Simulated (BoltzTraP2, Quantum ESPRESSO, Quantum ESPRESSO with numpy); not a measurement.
# BP: electron mobility, acoustic against temperature, fitted and tested on a withheld row

System: BP, 1 B and 1 P in the cell, space group F-43m. Cell as run: a = 3.209, b = 3.209, c = 3.209 Å, angles 60.0, 60.0, 60.0°, 2 atoms. From the study “BP: polar coupling, polarons and model mobilities”.

Method: DFT LDA, scalar-relativistic, plane waves, PseudoDojo norm-conserving pseudopotentials (Quantum ESPRESSO 7.5). Settings shared by all rows: cutoff 76 Ry, fixed occupations. The relaxation-time mobilities include in-scattering, computed again from the inputs after a first pass without it. Two models stand side by side: the polaron model dresses the carrier and counts polar modes alone, while the relaxation-time model keeps the bare mass and adds acoustic and impurity scattering, so their mobilities need not agree. Hellwarth's formula also reads low where kT is well under the phonon energy, by about 3kT/2ħω. These are closed-form models on parabolic, isotropic bands, good for trends.

Models at n = N_ionised = 1e16 cm^-3; no intervalley or optical deformation scattering.

The table, with one value held back:

```csv
temperature (K),"electron mobility, acoustic (cm²/Vs)"
100,20000
150,10900
200,7080
300,?
400,2500
500,1790
700,1080
```

Fit the rows given and predict the electron mobility, acoustic at temperature = 300 K.

**Law.** Phonon-limited mobilities often follow a power of the temperature over a limited range, a straight line of ln μ against ln T. Only rows from 200 K up are used. In symbols, ln μ = c0 + c1 ln T, with electron mobility, acoustic in cm²/Vs.

**Fit.** Least squares on 4 rows: the means are 6.01388 for ln T and 7.79093 for ln μ; the sums about the means are Sxx = 0.841449 and Sxy = -1.26285. So c1 = Sxy/Sxx = -1.5008 and c0 = 7.79093 − c1 × 6.01388 = 16.817.

```
temperature (K)    ln T    ln μ  computed     fit  computed − fit
            200  5.2983  8.8650      7080  7082.0            -2.0
            400  5.9915  7.8240      2500  2502.3            -2.3
            500  6.2146  7.4900      1790  1790.3            -0.3
            700  6.5511  6.9847      1080  1080.4            -0.4
```

The exponent is c1 = -1.5, so μ goes as T^-1.5 over this range. This recovers the T^(−3/2) law that the deformation-potential formula has built in.

**Prediction.** At temperature = 300 K, ln T = 5.7038, the fit gives ln μ = 8.2567, so the law predicts 3853.5 cm²/Vs. The computed value is 3850 cm²/Vs, 3.5 below the prediction (0.1 % of it). The row lies between fitted rows, so this is an interpolation.

Wall times in the study that this comes from, which may hold more runs than are used here (LDA, BP, 2 atoms), on shared hosts:

| program | run | k-mesh | cutoff | dense mesh | hardware | runs | wall time |
| --- | --- | --- | --- | --- | --- | --- | --- |
| Quantum ESPRESSO's pw.x | SCF | 6×6×6 | 76 Ry | – | 8 MPI ranks of Arm Neoverse V1 | 1 | 1.3 s |
| Quantum ESPRESSO's pw.x | SCF | 10×10×10 | 76 Ry | – | 8 MPI ranks of Arm Neoverse V1 | 1 | 2.7 s |
| Quantum ESPRESSO's pw.x | states at fixed density | 24×24×24 | 76 Ry | 24×24×24 | 8 MPI ranks of Arm Neoverse V1 | 1 | 17 s |
| Quantum ESPRESSO's pw.x | bands at fixed density | – | 76 Ry | – | 8 MPI ranks of Arm Neoverse V1 | 9 | 1.1 to 6.2 s each |
| BoltzTraP2 | BoltzTraP2 interpolation and integration | – | – | 24×24×24 | 8 threads of Arm Neoverse V1 | 1 | 12 s |
| Quantum ESPRESSO's pw.x | SCF | 8×8×8 | 76 Ry | – | 8 MPI ranks of Arm Neoverse V1 | 4 | 1.8 to 2.9 s each |
| Quantum ESPRESSO's pw.x | relaxation of atoms | 8×8×8 | 76 Ry | – | 8 MPI ranks of Arm Neoverse V1 | 2 | 6.3 to 6.5 s each |
| Quantum ESPRESSO's ph.x | phonons by linear response | 10×10×10 | 76 Ry | – | 8 MPI ranks of Arm Neoverse V1 | 1 | 20 s |
| Quantum ESPRESSO's dynmat.x | zone-centre modes, IR and Raman | 10×10×10 | 76 Ry | – | 1 thread of Arm Neoverse V1 | 2 | 0.45 s each |

Each time is that of one step. Some steps read the files of earlier runs, which need not all be listed here.

[Launcher and loader lines and one remark on files are left out of these logs.]

[Logs are printed without paths, hosts, clocks, repeated set-up lines and the standing remarks that a program may print on its own settings, such as how far it seeks lower states.]

[Hosts, paths, dates, database ids (printed as entryN), source tags and the programs' standing remarks are cut or masked in the printed files.]
